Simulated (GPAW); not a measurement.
Consider KF (Carobbiite, Fm-3m).

```cif
data_structure
_symmetry_space_group_name_H-M 'P 1'
_symmetry_Int_Tables_number 1
_cell_length_a 3.7786
_cell_length_b 3.7786
_cell_length_c 3.7786
_cell_angle_alpha 60.000
_cell_angle_beta 60.000
_cell_angle_gamma 60.000
_cell_volume 38.15
loop_
_atom_site_label
_atom_site_type_symbol
_atom_site_fract_x
_atom_site_fract_y
_atom_site_fract_z
_atom_site_occupancy
K1 K 0.00000 0.00000 0.00000 1
F2 F 0.50000 0.50000 0.50000 1
```

Absorber: atom 2, with 6 K at 2.67 Å (octahedral, site symmetry m-3m). Method: GPAW, PBE, full core hole (charged cell), 12-atom cell with 6.5 Å between holes, 4×4×4 k points, dipole transitions, Gaussian full width 0.9 eV up to 4 eV, rising linearly to 3.5 eV at 25 eV.

Q: Where do the maxima of the F K edge fall?

Main maxima up to 24 eV above the zero (height): 2.8 eV (3.18), 5.7 eV (1.61), 11.5 eV (0.76) and 18.1 eV (1.95). A K edge sees empty p states on the absorber. The total-energy difference plus the lowest empty eigenvalue puts the zero at 694.43 eV. One term is added: -9.97 eV, since the hole is spin-paired here and a spin-polarised one costs that much less in the free atom (computed apart). The photon energy is then 684.46 eV. The functional and the charged cell's background leave an error of a few eV in such absolute values.

The F K spectrum (energy from the lowest empty level; intensity scaled to a mean of 1 over the first 20 eV):

```tsv
E (eV)	intensity
-2.0	0.00
-1.5	0.00
-1.0	0.00
-0.5	0.00
0.0	0.01
0.5	0.04
1.0	0.08
1.5	0.25
2.0	1.04
2.5	2.78
3.0	2.80
3.5	1.13
4.0	0.66
4.5	0.54
5.0	0.94
5.5	1.55
6.0	1.50
6.5	1.31
7.0	1.19
7.5	0.90
8.0	0.64
8.5	0.55
9.0	0.54
9.5	0.55
10.0	0.57
10.5	0.63
11.0	0.71
11.5	0.76
12.0	0.72
12.5	0.61
13.0	0.48
13.5	0.41
14.0	0.43
14.5	0.55
15.0	0.73
15.5	0.92
16.0	1.13
16.5	1.36
17.0	1.61
17.5	1.83
18.0	1.94
18.5	1.90
19.0	1.69
19.5	1.39
20.0	1.09
20.5	0.84
21.0	0.67
21.5	0.57
22.0	0.53
22.5	0.52
23.0	0.54
23.5	0.58
24.0	0.66
24.5	0.74
25.0	0.82
25.5	0.89
26.0	0.94
26.5	0.96
27.0	0.96
27.5	0.94
28.0	0.90
28.5	0.85
29.0	0.79
29.5	0.73
30.0	0.68
30.5	0.65
```

The mesh is coarse (0.29 Å⁻¹ between points), so small maxima may be mesh ripples. Lifetime broadening is put in by hand, and intensities beyond about 20 eV depend on it and on the partial waves; weight that the partial waves miss at high energy is lost. The structure is a published determination, not relaxed.

What the underlying runs cost (GPAW, PBE, KF, cutoff 500 eV), all on 4 MPI ranks of Arm Neoverse V2, shared host:

| run | atoms | k-mesh | spectrum's k-mesh | empty bands | core hole | wall time |
| --- | --- | --- | --- | --- | --- | --- |
| SCF | 2 | 8×8×8 | – | – | – | 4.3 s |
| core-level spectrum | 12 | 4×3×4 | 4×4×4 | 139 | FCH | 3.7 min |

[Banner, clock and machine lines of the logs are left out without a mark of their own.]

[Logs are printed without paths, hosts, clocks, repeated set-up lines and the standing remarks that a program may print on its own settings, such as how far it seeks lower states.]

[Hosts, paths, dates, database ids (printed as entryN), source tags and the programs' standing remarks are cut or masked in the printed files.]

[Lists of maxima count a maximum above −3 eV only where it reaches 4 % of the highest in the window and stands out from its surroundings by 2 % of it (1.5 % where it reaches 55 %); shoulders and weaker maxima are passed over, and of the rest the first, up to two pre-edge ones and the few strongest are named.]
